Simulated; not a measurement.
**Zn_i (4-fold void) in ZnSe (F-43m), charge +1**

How does the lattice of ZnSe (F-43m) respond to Zn_i (4-fold void) at charge +1, and which states lie at the filling edge? The model is a cell of 54 host atoms with 1 Zn put in.

Main program and level: unnamed code; plane-wave PAW DFT, r2SCAN; relaxation and single points of a defect supercell at fixed charge in a uniform background.

## (1) The structure

The cell holds 55 atoms: 28 Zn and 27 Se. Its edges and angles: a = 12.017 Å, b = 12.017 Å, c = 12.017 Å, α = 60.0°, β = 60.0°, γ = 60.0°. It derives from ZnSe (space group F-43m). Nearest the centre at fractional (0.167, 0.833, 0.833): Zn55 at 0.00 Å, Se36 at 2.45 Å, Se18 at 2.45 Å, Se6 at 2.45 Å, Se14 at 2.45 Å, Zn35 at 2.83 Å, Zn31 at 2.83 Å, Zn23 at 2.83 Å. The cell carries charge +1.

Screening for the image-charge correction: ε∞ = 7.48, ε0 = 10.54, computed on the host (DFPT, PBEsol, on the r2SCAN cell), and a cell off the functional's own equilibrium shifts the ionic part.

The cell's shortest repeat is 12.0 Å.

Spin is on, and the cell's moment is fixed at 1 μB.

## (2) Relaxing the atoms, r2SCAN

Random displacements of about 0.05 Å break the site symmetry at the start, so that the relaxation can reach a distorted minimum if there is one. Forces are taken at one point at (¼, ¼, ¼). The cell holds 1 electron fewer than the neutral one, with a uniform background that keeps it neutral on the whole. The electron count is odd, so at least one spin is unpaired; this run locks the moment at 1 μB.

The input, qp1_M1.relax/input.yaml:

```yaml
crystal:
  lattice:
    - [0.0, 8.4973275, 8.4973275]
    - [8.4973275, 0.0, 8.4973275]
    - [8.4973275, 8.4973275, 0.0]
  atoms:
    - { symbol: Zn, position: [0.0, 0.0, 0.0] }
    - { symbol: Se, position: [0.08333333, 0.08333333, 0.08333333] }
    - { symbol: Zn, position: [0.0, 0.0, 0.33333333] }
    - { symbol: Se, position: [0.08333333, 0.08333333, 0.41666667] }
    - { symbol: Zn, position: [0.0, 0.0, 0.66666667] }
    - { symbol: Se, position: [0.08333333, 0.08333333, 0.75] }
    - { symbol: Zn, position: [0.0, 0.33333333, 0.0] }
    - { symbol: Se, position: [0.08333333, 0.41666667, 0.08333333] }
    - { symbol: Zn, position: [0.0, 0.33333333, 0.33333333] }
    - { symbol: Se, position: [0.08333333, 0.41666667, 0.41666667] }
    - { symbol: Zn, position: [0.0, 0.33333333, 0.66666667] }
    - { symbol: Se, position: [0.08333333, 0.41666667, 0.75] }
    - { symbol: Zn, position: [0.0, 0.66666667, 0.0] }
    - { symbol: Se, position: [0.08333333, 0.75, 0.08333333] }
    - { symbol: Zn, position: [0.0, 0.66666667, 0.33333333] }
    - { symbol: Se, position: [0.08333333, 0.75, 0.41666667] }
    - { symbol: Zn, position: [0.0, 0.66666667, 0.66666667] }
    - { symbol: Se, position: [0.08333333, 0.75, 0.75] }
    - { symbol: Zn, position: [0.33333333, 0.0, 0.0] }
    - { symbol: Se, position: [0.41666667, 0.08333333, 0.08333333] }
    - { symbol: Zn, position: [0.33333333, 0.0, 0.33333333] }
    - { symbol: Se, position: [0.41666667, 0.08333333, 0.41666667] }
    - { symbol: Zn, position: [0.33333333, 0.0, 0.66666667] }
    - { symbol: Se, position: [0.41666667, 0.08333333, 0.75] }
    - { symbol: Zn, position: [0.33333333, 0.33333333, 0.0] }
    - { symbol: Se, position: [0.41666667, 0.41666667, 0.08333333] }
    - { symbol: Zn, position: [0.33333333, 0.33333333, 0.33333333] }
    - { symbol: Se, position: [0.41666667, 0.41666667, 0.41666667] }
    - { symbol: Zn, position: [0.33333333, 0.33333333, 0.66666667] }
    - { symbol: Se, position: [0.41666667, 0.41666667, 0.75] }
    - { symbol: Zn, position: [0.33333333, 0.66666667, 0.0] }
    - { symbol: Se, position: [0.41666667, 0.75, 0.08333333] }
    - { symbol: Zn, position: [0.33333333, 0.66666667, 0.33333333] }
    - { symbol: Se, position: [0.41666667, 0.75, 0.41666667] }
    - { symbol: Zn, position: [0.33333333, 0.66666667, 0.66666667] }
    - { symbol: Se, position: [0.41666667, 0.75, 0.75] }
    - { symbol: Zn, position: [0.66666667, 0.0, 0.0] }
    - { symbol: Se, position: [0.75, 0.08333333, 0.08333333] }
    - { symbol: Zn, position: [0.66666667, 0.0, 0.33333333] }
    - { symbol: Se, position: [0.75, 0.08333333, 0.41666667] }
    - { symbol: Zn, position: [0.66666667, 0.0, 0.66666667] }
    - { symbol: Se, position: [0.75, 0.08333333, 0.75] }
    - { symbol: Zn, position: [0.66666667, 0.33333333, 0.0] }
    - { symbol: Se, position: [0.75, 0.41666667, 0.08333333] }
    - { symbol: Zn, position: [0.66666667, 0.33333333, 0.33333333] }
    - { symbol: Se, position: [0.75, 0.41666667, 0.41666667] }
    - { symbol: Zn, position: [0.66666667, 0.33333333, 0.66666667] }
    - { symbol: Se, position: [0.75, 0.41666667, 0.75] }
    - { symbol: Zn, position: [0.66666667, 0.66666667, 0.0] }
    - { symbol: Se, position: [0.75, 0.75, 0.08333333] }
    - { symbol: Zn, position: [0.66666667, 0.66666667, 0.33333333] }
    - { symbol: Se, position: [0.75, 0.75, 0.41666667] }
    - { symbol: Zn, position: [0.66666667, 0.66666667, 0.66666667] }
    - { symbol: Se, position: [0.75, 0.75, 0.75] }
    - { symbol: Zn, position: [0.166667, 0.833333, 0.833333] }
  host:
    repeats: [3, 3, 3]
    atoms:
      - { symbol: Zn, position: [0.0, 0.0, 0.0] }
      - { symbol: Se, position: [0.25, 0.25, 0.25] }
total_charge: 1
basis:
  ecutwfc: 500
  xc_grid: 2
hamiltonian:
  xc: r2scan
  pseudopotentials: { kind: paw, paw: { folder: soft_1 } }
kpoints:
  mp_grid: { grid: [1, 1, 1], shift: [0.25, 0.25, 0.25] }
magnetization:
  spin_polarized: true
  initial_magnetization: 1
  spin_locking: { lock_magnetization: hard }
scf:
  occupations: { method: fixed }
  max_iter: 60
output:
  forces: true
  charged_corrections:
    epsilon: 7.48
    static_epsilon: 10.54
    defect_position: [0.166667, 0.833333, 0.833333]
relax:
  f_tol: 0.02
  max_steps: 80
  random_displacement: { amplitude: 0.05, seed: 2954 }
checkpoint:
  write: "../qp1_M1.relax.run"
  compress: false
  write_wavefunctions: true
  write_every: 100000
```

Run with:

```sh
$ dft run input.yaml --threads 5 --pin off --max-ram 37683MiB --backend cuda --events-out ev --progress --plain --runs-dir out
```

Numbers of over 12 decimals in the logs are rounded to 6 here.

Output:

```text
[... repeated set-up lines and file paths are left out, and long positions are rounded to six places ...]
Warning: This run holds its total moment fixed (magnetization.spin_locking.lock_magnetization: hard) and mixes its density by anderson or broyden (scf.mixing.algorithm, typed or taken by auto). [...]
Engine: dft, x86_64-unknown-linux-gnu
Pseudopotentials: kind: paw
Pseudopotential: Zn, paw, valence charge 12, recommended cutoff 500 eV (meta_gga), soft_1/Zn.paw
Pseudopotential: Se, paw, valence charge 16, recommended cutoff 500 eV (meta_gga), soft_1/Se.paw
Functional definition: r2SCAN
  parameter k0 = 0.174
  parameter k1 = 0.065
  parameter a1 = 4.9479
  exchange = r2scan_x(k0 = k0, k1 = k1, a1 = a1)
  correlation = r2scan_c
device memory: the entry about to start is reckoned to put 10.3 GiB on a device that reports 78.6 GiB free
GPU FFT provider: cuFFT
GPU libraries: cuBLAS 13.8.2, cuFFT 12.4.0, cuSOLVER 12.3.4
Crystal: 55 atoms, lattice volume = 1227.092 Å³
Basis set: ecut = 500 eV, 30923 PW (Γ), exchange–correlation on 180×180×180 points (8 copies of the dense FFT grid, shifted against one another)
Bands: 461, of which v1, the nominal top of the filled ones, is band 384 counted from 1 (383 counted from 0)
Symmetry: 1 space group operations
k-points: 1
Non-local potential: Zn, projectors of the file, l = 0: 2, l = 1: 2, l = 2: 3, l = 3: 1
Non-local potential: Se, projectors of the file, l = 0: 2, l = 1: 2, l = 2: 3, l = 3: 1
PAW form: soft (Blöchl's): semilocal exchange-correlation on the pseudo side does not see the compensation charge
PAW frozen core: Zn, regenerated for the run's functional (the file was generated under x = pbe(κ = 0.804, μ = 0.219515), c = pbe(β = 0.066725))
PAW frozen core: Se, regenerated for the run's functional (the file was generated under x = pbe(κ = 0.804, μ = 0.219515), c = pbe(β = 0.066725))
PAW one-centre angular grid: Zn, 590 points (default); XC on 160 Gauss nodes
PAW one-centre angular grid: Se, 590 points (default); XC on 160 Gauss nodes
Initial density: superposition of atomic densities (chi_scale 0.1, normalization cell, long waves kept (reshape's long-wave potential 0.18 eV rms))
Starting moments: Σ|m| = 1 μB on 55 of 55 sites
Initial wavefunctions: pseudopotential atomic-orbital guess
GPU buffer pool allocated for 729000 grid points (all kernels)
GPU transforms: local potential and band sums: pruned to the plane-wave sphere, on 90×90×90
Functional: x = r2scan, c = r2scan; τ floored in thin density (d = 2e-4 eV/Å³)
SCF iter   1: F=—  HF=-241085.603363 eV  |F-HF|=—  |Δ(HF+E_count)|=         —  Δρ=3.91e-2 (↑3.76e-2 ↓3.91e-2)  dr2=4.03e1  dr2_τ=4.63e-2  dr2_m=5.27e-2  M=1.000 μB ∫|m|=1.018 μB  β_m=1.20  ethr=3.10e-3  ⟨swp⟩=5.0  Hψ=3128  notcnv=0  defer=150
preconditioner: auto → Resta (q_TF=auto, 2.523 Å⁻¹)  ε∞=4.3  [insulator: Δε(μ)=0.836 eV  Ē_g=12.914 eV  n_scr=330 (ndim 8)  ℏωp=23.6 eV  f_vac=0.057  ε∞_Penn≈4.3]
spin=Collinear: Resta preconditioning applied to the charge; magnetization (m = ρ↑ − ρ↓) channel mixes plain (no charge-response kernel on spin).
SCF iter   2: F=—  HF=-241077.668959 eV  |F-HF|=—  |Δ(HF+E_count)|=    7.93e0  Δρ=1.97e-2 (↑1.97e-2 ↓1.96e-2)  dr2=1.17e1  dr2_τ=1.65e-2  dr2_m=3.02e-3  M=1.000 μB ∫|m|=1.139 μB  β_m=1.20  ethr=3.10e-3  ⟨swp⟩=2.0  Hψ=1475  notcnv=0  defer=147  κ⁻¹=1.0e0(r=1)
SCF iter   3: F=—  HF=-241075.575588 eV  |F-HF|=—  |Δ(HF+E_count)|=    2.09e0  Δρ=6.22e-3 (↑6.22e-3 ↓6.11e-3)  dr2=1.39e0  dr2_τ=3.04e-3  dr2_m=4.06e-3  M=1.000 μB ∫|m|=1.176 μB  β_m=1.20  ethr=1.53e-3  ⟨swp⟩=3.0  Hψ=1227  notcnv=0  defer=151  κ⁻¹=1.2e-2(r=2)
SCF iter   4: F=—  HF=-241075.433207 eV  |F-HF|=—  |Δ(HF+E_count)|=   1.42e-1  Δρ=2.55e-3 (↑2.29e-3 ↓2.55e-3)  dr2=2.45e-1  dr2_τ=5.88e-4  dr2_m=7.40e-3  M=1.000 μB ∫|m|=1.146 μB  β_m=1.20  ethr=1.81e-4  ⟨swp⟩=2.0  Hψ=1473  notcnv=0  defer=150  κ⁻¹=6.1e-3(r=3)
SCF iter   5: F=—  HF=-241075.688406 eV  |F-HF|=—  |Δ(HF+E_count)|=   2.55e-1  Δρ=2.03e-3 (↑2.03e-3 ↓1.99e-3)  dr2=1.20e-1  dr2_τ=2.60e-4  dr2_m=3.56e-4  M=1.000 μB ∫|m|=1.142 μB  β_m=1.20  ethr=3.20e-5  ⟨swp⟩=3.0  Hψ=1280  notcnv=0  defer=151  κ⁻¹=1.3e-3(r=4)
SCF iter   6: F=—  HF=-241075.635191 eV  |F-HF|=—  |Δ(HF+E_count)|=   5.32e-2  Δρ=1.06e-3 (↑1.06e-3 ↓1.05e-3)  dr2=3.25e-2  dr2_τ=5.99e-5  dr2_m=4.32e-5  M=1.000 μB ∫|m|=1.146 μB  β_m=1.20  ethr=1.56e-5  ⟨swp⟩=3.0  Hψ=1226  notcnv=0  defer=151  κ⁻¹=2.2e-4(r=5)
SCF iter   7: F=—  HF=-241075.609909 eV  |F-HF|=—  |Δ(HF+E_count)|=   2.53e-2  Δρ=3.77e-4 (↑3.77e-4 ↓3.75e-4)  dr2=4.48e-3  dr2_τ=1.80e-5  dr2_m=5.08e-6  M=1.000 μB ∫|m|=1.148 μB  β_m=1.20  ethr=4.24e-6  ⟨swp⟩=2.0  Hψ=1221  notcnv=0  defer=151  κ⁻¹=4.1e-5(r=6)
SCF iter   8: F=—  HF=-241075.611229 eV  |F-HF|=—  |Δ(HF+E_count)|=   1.32e-3  Δρ=2.67e-4 (↑2.51e-4 ↓2.67e-4)  dr2=1.67e-3  dr2_τ=3.65e-6  dr2_m=2.85e-6  M=1.000 μB ∫|m|=1.149 μB  β_m=1.20  ethr=5.84e-7  ⟨swp⟩=2.0  Hψ=1423  notcnv=0  defer=151  κ⁻¹=6.5e-6(r=7)
SCF iter   9: F=—  HF=-241075.612881 eV  |F-HF|=—  |Δ(HF+E_count)|=   1.65e-3  Δρ=2.30e-4 (↑2.30e-4 ↓2.24e-4)  dr2=1.47e-3  dr2_τ=2.46e-6  dr2_m=6.53e-7  M=1.000 μB ∫|m|=1.149 μB  β_m=1.20  ethr=2.18e-7  ⟨swp⟩=2.0  Hψ=1137  notcnv=0  defer=151  κ⁻¹=1.4e-6(r=8)
SCF iter  10: F=—  HF=-241075.612476 eV  |F-HF|=—  |Δ(HF+E_count)|=   4.05e-4  Δρ=8.45e-5 (↑8.21e-5 ↓8.45e-5)  dr2=2.44e-4  dr2_τ=3.67e-7  dr2_m=1.29e-7  M=1.000 μB ∫|m|=1.148 μB  β_m=1.20  ethr=1.92e-7  ⟨swp⟩=2.0  Hψ=882  notcnv=0  defer=151  κ⁻¹=6.5e-7(r=8)
SCF iter  11: F=—  HF=-241075.612312 eV  |F-HF|=—  |Δ(HF+E_count)|=   1.63e-4  Δρ=3.42e-5 (↑3.42e-5 ↓3.24e-5)  dr2=4.73e-5  dr2_τ=8.95e-8  dr2_m=5.06e-8  M=1.000 μB ∫|m|=1.148 μB  β_m=1.20  ethr=3.19e-8  ⟨swp⟩=2.0  Hψ=1244  notcnv=0  defer=151  κ⁻¹=4.6e-6(r=8)
SCF iter  12: F=-241075.612254 eV  HF=-241075.612260 eV  |F-HF|=6.56e-6  |Δ(HF+E_count)|=   5.20e-5  Δρ=1.23e-5 (↑1.12e-5 ↓1.23e-5)  dr2=5.40e-6  dr2_τ=1.45e-8  dr2_m=2.31e-8  M=1.000 μB ∫|m|=1.148 μB  ethr=1.30e-9  ⟨swp⟩=2.5  Hψ=2915  notcnv=0
SCF 1 converged in 12 iterations: F = -241075.612254 eV  dr2 = 5.40e-6
  greatest PAW one-centre occupation: 1.000 electrons in one spin orbital (limit 2), on the Se atom at site 13 (counted from 0), in its partial waves of l = 2
relax step   1: F+E_penalty+E_count = -241075.61225389 eV  Δ(F+E_penalty+E_count) = +0.000e0 eV  max|allowed force component| = 1.068e0 eV/Å  Δτ_max = 0.0000 Å  (12 SCF iters, dr2 threshold 1.00e-5 eV, accepted)
[... the SCF cycles and remarks between the steps are left out from here to the last step ...]
[...]
SCF iter   3: F=—  HF=-241076.568972 eV  |F-HF|=—  |Δ(HF+E_count)|=   1.38e-3  Δρ=1.35e-4 (↑1.30e-4 ↓1.35e-4)  dr2=3.57e-4  dr2_τ=7.97e-7  dr2_m=2.46e-7  M=1.000 μB ∫|m|=1.157 μB  β_m=1.20  ethr=1.19e-7  ⟨swp⟩=2.0  Hψ=1187  notcnv=0  defer=145  κ⁻¹=4.3e-2(r=2)
SCF iter   4: F=—  HF=-241076.567503 eV  |F-HF|=—  |Δ(HF+E_count)|=   1.47e-3  Δρ=2.86e-5 (↑2.86e-5 ↓2.61e-5)  dr2=2.41e-5  dr2_τ=6.96e-8  dr2_m=2.63e-7  M=1.000 μB ∫|m|=1.157 μB  β_m=1.20  ethr=4.65e-8  ⟨swp⟩=2.5  Hψ=1548  notcnv=0  defer=142  κ⁻¹=1.8e-3(r=3)
SCF iter   5: F=—  HF=-241076.569389 eV  |F-HF|=—  |Δ(HF+E_count)|=   1.89e-3  Δρ=1.60e-5 (↑1.54e-5 ↓1.60e-5)  dr2=1.14e-5  dr2_τ=1.98e-8  dr2_m=1.07e-7  M=1.000 μB ∫|m|=1.157 μB  β_m=1.20  ethr=3.14e-9  ⟨swp⟩=2.0  Hψ=1273  notcnv=0  defer=142  κ⁻¹=1.0e-3(r=4)
SCF iter   6: F=—  HF=-241076.569393 eV  |F-HF|=—  |Δ(HF+E_count)|=   4.15e-6  Δρ=5.06e-6 (↑4.64e-6 ↓5.06e-6)  dr2=1.45e-6  dr2_τ=2.89e-9  dr2_m=3.13e-8  M=1.000 μB ∫|m|=1.157 μB  β_m=1.20  ethr=1.49e-9  ⟨swp⟩=2.0  Hψ=1277  notcnv=0  defer=142  κ⁻¹=2.1e-4(r=5)
SCF iter   7: F=—  HF=-241076.569393 eV  |F-HF|=—  |Δ(HF+E_count)|=   7.61e-8  Δρ=2.60e-6 (↑2.57e-6 ↓2.60e-6)  dr2=4.67e-7  dr2_τ=8.03e-10  dr2_m=1.97e-9  M=1.000 μB ∫|m|=1.157 μB  β_m=1.20  ethr=1.89e-10  ⟨swp⟩=2.0  Hψ=1277  notcnv=0  defer=142  κ⁻¹=3.4e-5(r=6)
SCF iter   8: F=—  HF=-241076.569394 eV  |F-HF|=—  |Δ(HF+E_count)|=   2.58e-7  Δρ=1.56e-6 (↑1.56e-6 ↓1.49e-6)  dr2=9.07e-8  dr2_τ=2.89e-10  dr2_m=2.52e-9  M=1.000 μB ∫|m|=1.157 μB  β_m=1.20  ethr=1.30e-11  ⟨swp⟩=2.0  Hψ=3095  notcnv=0  κ⁻¹=9.2e-6(r=7)
SCF iter   9: F=-241076.569394 eV  HF=-241076.569394 eV  |F-HF|=5.82e-10  |Δ(HF+E_count)|=   7.89e-8  Δρ=8.73e-7 (↑8.40e-7 ↓8.73e-7)  dr2=2.03e-8  dr2_τ=5.13e-11  dr2_m=1.78e-10  M=1.000 μB ∫|m|=1.157 μB  ethr=1.18e-11  ⟨swp⟩=3.5  Hψ=2465  notcnv=0
SCF 6 converged in 9 iterations: F = -241076.569394 eV  dr2 = 2.03e-8
relax step   6: F+E_penalty+E_count = -241076.56939371 eV  Δ(F+E_penalty+E_count) = -1.408e-3 eV  max|allowed force component| = 4.744e-3 eV/Å  Δτ_max = 0.0138 Å  (9 SCF iters, accepted)
NSCF: frozen V_eff on 1 k-points
the band table was solved once a step of the walk had ended and its energy, with any forces and stress, was formed, with the checks that follow a solve (4038 applications of the Hamiltonian). They found nothing against the state; [...]
iter 1 solved again at ethr=2.67e-12 eV; its pass at ethr=3.10e-3 eV (dr2=2.05e-8 eV) is discarded
SCF iter   1: F=—  HF=-241076.569394 eV  |F-HF|=—  |Δ(HF+E_count)|=         —  Δρ=8.73e-7 (↑8.40e-7 ↓8.73e-7)  dr2=2.02e-8  dr2_τ=5.15e-11  dr2_m=1.79e-10  M=1.000 μB ∫|m|=1.157 μB  β_m=1.20  ethr=2.67e-12  ⟨swp⟩=2.0  Hψ=3061  notcnv=0
SCF iter   2: F=-241076.569394 eV  HF=-241076.569394 eV  |F-HF|=1.63e-9  |Δ(HF+E_count)|=  2.62e-10  Δρ=6.21e-7 (↑6.21e-7 ↓6.18e-7)  dr2=1.23e-8  dr2_τ=2.66e-11  dr2_m=1.18e-11  M=1.000 μB ∫|m|=1.157 μB  ethr=2.64e-12  ⟨swp⟩=3.0  Hψ=1704  notcnv=0
SCF 7 converged in 2 iterations: F = -241076.569394 eV  dr2 = 1.23e-8
NSCF: frozen V_eff on 1 k-points
the band table was solved once a step of the walk had ended and its energy, with any forces and stress, was formed, with the checks that follow a solve (3188 applications of the Hamiltonian). They found nothing against the state; [...]
SCF converged after 2 iterations
Stability not checked: this state was not tested for a lower state beside it, because the mixer in use, unlike msr1, does not test its closes by its own steps (another_mixer; see scf.mixing.algorithm and scf.lower_state_search)
Magnetization: 1.0000 μB (384.0000 up, 383.0000 down)
Absolute magnetization: 1.1700 μB (∫|ρ↑−ρ↓|, with the PAW one-centre terms)
Spin contamination: 0.0032 ħ² per cell (⟨S²⟩ above its minimum at these occupations)
Per-site moments (μB) at R_I (Å): [(0.000124744, 0.995534), (-0.000249281, 0.995534), (0.000229564, 1.007400), [... 52 left out ...]
Free energy (F): -241076.569394 eV
Harris-Foulkes:  -241076.569394 eV  (|F-HF|=1.63e-9)
Internal energy: -241076.569394 eV  (E = F + TS)
E sigma→0 (E₀):  -241076.569394 eV
Fermi energy:    8.190017 (↑ 8.190017, ↓ 6.380573) eV
--- Per-component energies (eV) ---
  E_band       = -10813.832266
  E_kinetic    = 7094.236234
  E_local      = -132546.153359  (includes V_loc(G=0)·N_el)
  E_nonlocal   = 13583.993063
  E_hartree    = 61263.494805
  E_xc         = -4131.829042
  E_vxc        = -4048.674408  (∫ρ·V_xc dr)
  E_paw        = -111487.874318  (= ΣΔE_a)
  E_vpaw       = -17625.680290  (= ΣTr[D̂ρ^β])
  E_aug_tail   = 0.001996  (compensation charges beyond the density's cutoff)
  E_vtau       = 201.455164  (kinetic-family band-sum trace: ∫τ·v_τ [+ j·A + Jᵃ·Aᵃ] dr)
  E_ewald      = -74799.676980
  E_core_change = -52.761792  (= ΣΔE_core)
  E_smearing   = -0.000000  (= −TS)
  E_closure    = -0.000000  (closes the sum)
  E_deformation_potential = 12.445964  (in the stress; not in F)
  Σ components = -241076.569394   (vs F -241076.569394, Δ=0.00e0)
--- Forces (eV/Å), atoms counted from 1 ---
  atom   1  Zn     0.00007972    -0.00082624     0.00088259
  atom   2  Se    -0.00368452    -0.00019769    -0.00084148
  [... 2 atoms left out ...]
  atom   5  Zn     0.00124489    -0.00059695    -0.00121910
  atom   6  Se     0.00148589    -0.00001859     0.00340265
  [... 6 atoms left out ...]
  atom  13  Zn     0.00220444    -0.00087939     0.00417476
  atom  14  Se    -0.00320659    -0.00097745    -0.00148122
  [... 3 atoms left out ...]
  atom  18  Se    -0.00118827     0.00096395    -0.00039498
  [... 4 atoms left out ...]
  atom  23  Zn     0.00147895    -0.00159439     0.00146363
  [... 7 atoms left out ...]
  atom  31  Zn     0.00123937    -0.00204125     0.00091865
  [... 3 atoms left out ...]
  atom  35  Zn     0.00372424    -0.00105872     0.00069310
  atom  36  Se    -0.00131638     0.00275651    -0.00174569
  [... 18 atoms left out ...]
  atom  55  Zn     0.00049972     0.00086695    -0.00186534
  max |Σ_I F_I| component: 2.84e-4 eV/Å
--- Charged-cell corrections in eV (Makov–Payne, q = +1.000 e, ε = 10.540) ---
  F (periodic)     = -241076.569394  (uncorrected; the corrections below are reported, never added to it)
  E_corr1          = +0.184287  (monopole, q²α_M/2εL)
  F Makov-Payne    = -241076.385107  (F + E_corr1; no measured alignment; for a localised charge, not one spread in a band: unchecked)
  no potential alignment in this run, which stands beside a crystal: run the host's input off dft write-host-input, and read the two finished runs by dft place-levels (neither reads a slab, a wire or a sheet, whose cell leaves a vacuum)
--- Band table (eV) ---
  k-point 0 ↑: bands = ["-41.3918", "-41.3693", "-41.3691", "-41.3685", [... 453 left out ...] "14.5036", "14.6255", "14.6327", "14.6330"]
  k-point 0 ↓: bands = ["-41.3778", "-41.3574", "-41.3572", "-41.3566", [... 453 left out ...] "14.5112", "14.6502", "14.6543", "14.6548"]
--- Relaxed structure (6 steps of the walk, 5 accepted, 0 SCFs on fresh bases) ---
  F+E_penalty+E_count = -241076.56939371 eV   max|allowed force component| = 4.744e-3 eV/Å
  atoms:
    - { symbol: Zn, position: [-0.005252, 0.005149, 0.005716] }
    - { symbol: Se, position: [0.083889, 0.083638, 0.083937] }
    [... 2 atoms left out ...]
    - { symbol: Zn, position: [-0.006141, 0.007183, 0.660765] }
    - { symbol: Se, position: [0.080401, 0.089972, 0.747466] }
    [... 6 atoms left out ...]
    - { symbol: Zn, position: [-0.006315, 0.660549, 0.007586] }
    - { symbol: Se, position: [0.080264, 0.747020, 0.090692] }
    [... 3 atoms left out ...]
    - { symbol: Se, position: [0.081574, 0.748327, 0.748596] }
    [... 4 atoms left out ...]
    - { symbol: Zn, position: [0.338651, 0.005153, 0.661783] }
    [... 7 atoms left out ...]
    - { symbol: Zn, position: [0.338550, 0.661522, 0.005568] }
    [... 3 atoms left out ...]
    - { symbol: Zn, position: [0.340558, 0.660564, 0.660675] }
    - { symbol: Se, position: [0.423595, 0.747046, 0.747269] }
    [... 18 atoms left out ...]
    - { symbol: Zn, position: [0.167609, 0.833977, 0.834653] }
```

Run time: 18 s. Hardware: 1 × NVIDIA H100 80GB HBM3 with 5 threads of AMD EPYC 7R13 (Zen 3), shared host; peak memory 3.3 GiB.

Relaxation path:

```
step  energy less that of the first step (eV)  largest force component (eV/Å)
   1                                   0.0000                          1.0680
   2                                  -0.8513                          0.3316
   3                                  -0.9542                          0.0556
   4                                  -0.9535                          0.0554
   5                                  -0.9557                          0.0361
   6                                  -0.9571                          0.0047
```

Relaxation step 4 was tried and not accepted.

The atoms that moved most (Å, from the sites as typed, ahead of the random displacement, the mean shift of all atoms taken out):

```
atom      dx      dy      dz  length
Zn15   0.073   0.072  -0.073   0.126
Zn53  -0.072   0.073   0.071   0.125
Zn11   0.070  -0.069   0.070   0.121
Zn35  -0.107   0.007   0.008   0.108
Zn13   0.008   0.007  -0.107   0.107
 Zn5   0.007  -0.106   0.008   0.107
Zn17  -0.061  -0.060  -0.061   0.106
 Zn1   0.088   0.000  -0.002   0.088
```

The largest force component ends at 0.0047 eV/Å, within the tolerance of 0.02 eV/Å. The energy fell by 0.96 eV, counted from the randomly displaced start.

Neighbours of Zn55 at the end:

```
atom  distance (Å)
Se36         2.512
 Se6         2.512
Se14         2.512
Se18         2.529
Zn31         2.905
Zn23         2.908
 Zn1         2.908
Zn13         2.952
Zn35         2.952
 Zn5         2.954
```

(Part 1 of 2 ends here.)

[Logs are printed without paths, hosts, clocks, repeated set-up lines and the standing remarks that a program may print on its own settings, such as how far it seeks lower states.]

[Hosts, paths, dates, database ids (printed as entryN), source tags and the programs' standing remarks are cut or masked in the printed files.]

[A defect's name tells the site on which it was built; relaxed atoms can leave that site.]

[For some hosts the program warned that the k-mesh of the response run may be too coarse for force constants and the static dielectric constant; such warnings are not shown here.]
